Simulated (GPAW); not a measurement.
```json
{"subject": "How MgO (Periclase) absorbs and reflects light", "lattice_ang": [[0.0, 2.1085, 2.1085], [2.1085, 0.0, 2.1085], [2.1085, 2.1085, 0.0]], "atoms": [["Mg", 0.0, 0.0, 0.0], ["O", 0.5, 0.5, 0.5]], "method": "DFT, PBE, plane-wave PAW (GPAW data sets), scalar-relativistic, RPA, optical limit", "program": "GPAW 26.7.0", "settings": "response mesh 14×14×14, line width 0.15 eV, local field cutoff 50 eV, cutoff 500 eV, RPA kernel", "cost": "1 run, 4.4 s in all on 1 thread of Arm Neoverse V1, shared host (the runs of this entry)", "notes": "The database entry behind the starting cell differs from later determinations by our own check (about 0.1 % long). In this version of GPAW the matrix elements of the optical limit are incomplete, which can lower ε − 1 by up to a tenth where first-row anions or d states rule, and shift it by more in d metals. Excitons and phonon-assisted transitions are missing; PBE gaps are as a rule too small, which pulls the onset down and ε∞ up. Distinct maxima of Im ε, read by a parabola through the highest points, lie at 8.91 eV (3.5), 9.37 eV (3.1), 10.16 eV (3.2) and 11.04 eV (4.6).", "results": {"electronic_dielectric_constant_eps_infinity_mean_over_x_y_and_z_by_symmetry_where_fewer_were_run_rpa": "3.04", "main_peak_of_im_epsilon_first_axis": "11.0 eV"}}
```

[Machine, clock and banner lines and Python warnings are left out of the logs.]

[Logs are printed without paths, hosts, clocks, repeated set-up lines and the standing remarks that a program may print on its own settings, such as how far it seeks lower states.]

[Hosts, paths, dates, database ids (printed as entryN), source tags and the programs' standing remarks are cut or masked in the printed files.]
